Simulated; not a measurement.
## Lattice dynamics of K2PtBr6 (Fm-3m)

Aim: the vibrations of K2PtBr6 (Fm-3m), their spectra, and whether the structure is stable.

Program: an electronic-structure code. Level of theory: DFT PBEsol, scalar-relativistic, plane waves, PAW. Results are calculated unless marked as measured.

**Measured values to reproduce.**

For K2PtBr6, cubic (commercial powder), “Vibrational Spectroscopy of Hexahalo Complexes” (2022, pmc:9171826) gives, by Raman and INS: Raman mode (nu5 T2g Br-Pt-Br bend) 112 cm⁻¹ [table combines Raman and INS; temperature not stated for this value]; Raman mode (nu2 Eg Pt-Br stretch) 206 cm⁻¹ [table combines Raman and INS; temperature not stated for this value]; Raman mode (nu1 A1g symmetric Pt-Br stretch) 223 cm⁻¹ [table combines Raman and INS; temperature not stated for this value].

This is a report of a sequence of runs, with most program output left out.

The database entry behind the starting cell is an old determination (1931), so it need not match the best structure at ambient conditions.

### 1. Starting point

The structure is cubic, space group Fm-3m (No. 225). The conventional cell has a = 10.350 Å, b = 10.350 Å, c = 10.350 Å, α = 90.00°, β = 90.00°, γ = 90.00°. Nearest to K lie 12 Br at 3.66 Å. Pt has 6 Br at 2.48 Å nearest. Nearest to Br lie 1 Pt at 2.48 Å and 4 K at 3.66 Å. Farther neighbours and most contacts between anions are not listed.

### 2. Bringing the structure to rest

The cell and atoms are relaxed, since residual forces and stress would shift the frequencies.

Input file input.yaml:

```yaml
crystal:
  lattice:
    - [0.0, 5.175, 5.175]
    - [5.175, 0.0, 5.175]
    - [5.175, 5.175, 0.0]
  atoms:
    - { symbol: K, position: [0.25, 0.25, 0.25] }
    - { symbol: K, position: [0.75, 0.75, 0.75] }
    - { symbol: Pt, position: [0.0, 0.0, 0.0] }
    - { symbol: Br, position: [0.76, 0.24, 0.24] }
    - { symbol: Br, position: [0.24, 0.76, 0.24] }
    - { symbol: Br, position: [0.24, 0.76, 0.76] }
    - { symbol: Br, position: [0.76, 0.24, 0.76] }
    - { symbol: Br, position: [0.24, 0.24, 0.76] }
    - { symbol: Br, position: [0.76, 0.76, 0.24] }
kpoints:
  mp_grid: { grid: [4, 4, 4] }
hamiltonian:
  xc: pbesol
scf:
  occupations: { method: gaussian, width: 0.02 }
output:
  forces: true
  stress: true
  eigenvalues: true
relax:
  adjacent_minimum: "off"
  f_tol: 0.005
  max_steps: 80
  cell: { stress_tol: 0.05 }
```

Command:

```sh
$ dft run input.yaml --threads 16 --pin off --max-ram 61440MiB --backend cuda --events-out ev --progress --plain --runs-dir out
```

Elapsed: 3 s, on 1 × NVIDIA GB200 with 16 threads of Arm Neoverse V2, shared host; peak memory 1.1 GiB.

Step by step:

```csv
step,energy less that of the first step (eV),largest force component (eV/Å),pressure (GPa),volume (Å³)
1,0.0000,0.1664,-0.82,277.18
2,-0.0121,0.1236,0.13,272.64
3,-0.0179,0.0065,0.02,268.56
4,-0.0179,0.0002,0.00,269.16
5*,-0.0171,0.0002,0.00,269.16
```

Relaxation steps marked * repeat the geometry before them on a plane-wave basis chosen anew for their cell, so energy and pressure can jump there.

The run keeps the 48 symmetry operations that it works with, so distortions that break them were not tested.

```csv
"conventional cell, symmetrised",before,after,change
a (Å),10.350,10.249,-1.0 %
b (Å),10.350,10.249,-1.0 %
c (Å),10.350,10.249,-1.0 %
volume (Å³/atom),30.80,29.91,-2.9 %
```

Numbers from this step:

```
pressure           : -8.86e-4 GPa
gap on the k-mesh  : 0.9847 eV
volume per atom    : 29.91 Å³
direct gap on mesh : 1.012 eV
```

In this step the volume went from 30.80 to 29.91 Å³/atom.

### 3. Tight relaxation

Phonons need a cell at rest on their own settings, so the relaxation is repeated with tight tolerances on forces and stress, using the mesh and the filling of the phonon run that follows.

Input file input.yaml:

```yaml
crystal:
  lattice:
    - [0.0, 5.1246232573, 5.1246232573]
    - [5.1246232573, 0.0, 5.1246232573]
    - [5.1246232573, 5.1246232573, 0.0]
  atoms:
    - { symbol: K, position: [0.25, 0.25, 0.25] }
    - { symbol: K, position: [0.75, 0.75, 0.75] }
    - { symbol: Pt, position: [0.0, 0.0, 0.0] }
    - { symbol: Br, position: [0.7592153273, 0.2407846727, 0.2407846727] }
    - { symbol: Br, position: [0.2407846727, 0.7592153273, 0.2407846727] }
    - { symbol: Br, position: [0.2407846727, 0.7592153273, 0.7592153273] }
    - { symbol: Br, position: [0.7592153273, 0.2407846727, 0.7592153273] }
    - { symbol: Br, position: [0.2407846727, 0.2407846727, 0.7592153273] }
    - { symbol: Br, position: [0.7592153273, 0.7592153273, 0.2407846727] }
kpoints:
  mp_grid: { grid: [4, 4, 4] }
hamiltonian:
  xc: pbesol
scf:
  occupations: { method: fixed }
output:
  forces: true
  stress: true
  eigenvalues: true
relax:
  adjacent_minimum: "off"
  f_tol: 0.001
  max_steps: 60
  cell: { stress_tol: 0.01 }
```

Run time: 1.7 s. Hardware: 1 × NVIDIA GB200 with 16 threads; peak memory 1.1 GiB.

Little changed from the start: no atom moved by 0.005 Å and no cell edge by 0.1 %.

The largest force component left is 0.16 meV/Å and the pressure is -0.001 GPa, within the tolerances set. The cell now holds 29.91 Å³/atom.

### 4. Zone-centre response

The zone centre is the only wavevector solved here; it holds the modes that light can see, as far as symmetry allows. No field response is asked.

Edit input.yaml of step 3 so:

```diff
@@ -22,9 +22,4 @@
 output:
-  forces: true
-  stress: true
   eigenvalues: true
-relax:
-  adjacent_minimum: "off"
-  f_tol: 0.001
-  max_steps: 60
-  cell: { stress_tol: 0.01 }
+phonons:
+  method: dfpt
```

It took 3 s on 1 × NVIDIA GB200 with 16 threads; peak memory 2 GiB.

This step gave:

```yaml
sum_rule_residual_before_enforcement: 2.33e-4 eV/Å²
point_group: m-3m
highest_optical_mode_at_the_zone_centre_no_lo_to_term: 238.8 cm⁻¹
lowest_optical_zone_centre_mode: -26.99 cm⁻¹
```

Without the LO-TO term. Patterns of degenerate modes are one choice out of their space. The modes at Γ (shares of kinetic energy by element, %) (negative means imaginary):

```csv
mode,frequency (cm⁻¹),symmetry,K %,Pt %,Br %
1,-27.0,T1g,0,0,100
2,-27.0,T1g,0,0,100
3,-27.0,T1g,0,0,100
4,0.0,acoustic,10,26,64
5,0.0,acoustic,10,26,64
6,0.0,acoustic,10,26,64
7,53.4,T1u,89,5,6
8,53.4,T1u,89,5,6
9,53.4,T1u,89,5,6
10,56.6,T2g,98,0,2
11,56.6,T2g,98,0,2
12,56.6,T2g,98,0,2
13,76.7,T2u,0,0,100
14,76.7,T2u,0,0,100
15,76.7,T2u,0,0,100
16,94.8,T2g,2,0,98
17,94.8,T2g,2,0,98
18,94.8,T2g,2,0,98
19,112.3,T1u,1,18,81
20,112.3,T1u,1,18,81
21,112.3,T1u,1,18,81
22,190.2,Eg,0,0,100
23,190.2,Eg,0,0,100
24,211.7,A1g,0,0,100
25,238.8,T1u,0,51,49
26,238.8,T1u,0,51,49
27,238.8,T1u,0,51,49
```

Displacements in mode 1 (-27.0 cm⁻¹), the largest set to 1:
```
K1   0.00  0.00  0.00
K2   0.00  0.00  0.00
Pt3  0.00  0.00  0.00
Br4  0.00 -0.12  0.29
Br5  0.12  0.00  1.00
Br6  0.00  0.12 -0.29
Br7 -0.12  0.00 -1.00
Br8 -0.29 -1.00  0.00
Br9  0.29  1.00  0.00
```

Displacements in mode 14 (76.7 cm⁻¹), the largest set to 1:
```
K1   0.00  0.00  0.00
K2   0.00  0.00  0.00
Pt3  0.00  0.00  0.00
Br4  0.00  1.00 -0.84
Br5  0.29  0.00  0.84
Br6  0.00  1.00 -0.84
Br7  0.29  0.00  0.84
Br8 -0.29 -1.00  0.00
Br9 -0.29 -1.00  0.00
```

Before it was imposed, the acoustic sum rule was missed by 2.3e-4 eV/Å². Small misses are needed for a sound result but don't prove that mesh and cutoff are converged. The lowest optical mode is imaginary, 27.0i cm⁻¹, so the energy falls along it.

### 5. Outcome

| Item | Value |
| --- | --- |
| space group after relaxation (within 0.01 Å) | Fm-3m |
| volume per atom | 29.9 Å³ |
| gap on the k-mesh | 0.985 eV |
| highest optical mode at the zone centre (no LO-TO term) | 239 cm⁻¹ |
| lowest optical zone-centre mode | -27.0 cm⁻¹ |
| imaginary modes at Γ (the only wavevector solved) | yes |

A zone-centre mode is imaginary (27.0i cm⁻¹), so this structure is not a minimum of the energy. Without the field, the optical modes at Γ span -27 to 239 cm⁻¹ (negative means imaginary). No dispersion was computed. Spin-orbit coupling is left out, which can matter for the heavy elements here. These are harmonic frequencies at zero temperature: anharmonic shifts, linewidths and thermal expansion are left out.

Computed beside measured:

| quantity | measured | PBEsol, PAW |
| --- | --- | --- |
| Raman mode, nu5 T2g Br-Pt-Br bend (cm⁻¹) | 112 | 95 (-15.3 %) |
| Raman mode, nu2 Eg Pt-Br stretch (cm⁻¹) | 206 | 190 (-7.7 %) |
| Raman mode, nu1 A1g symmetric Pt-Br … (cm⁻¹) | 223 | 212 (-5.1 %) |

Measured values from pmc:9171826 (2022).

How well it matches: Measured modes were matched to the nearest mode of that symmetry; at PBEsol, PAW, 3 of them have a partner, and the computed frequencies miss them by 9.4 % on average (mean signed -9.4 %), which is a clear miss. The grades are ours: good and fair within 3 and 7 % for the Raman mode. Zero-point motion and thermal expansion are not in the computed Raman mode.

[Logs are printed without paths, hosts, clocks, repeated set-up lines and the standing remarks that a program may print on its own settings, such as how far it seeks lower states.]

[Hosts, paths, dates, database ids (printed as entryN), source tags and the programs' standing remarks are cut or masked in the printed files.]
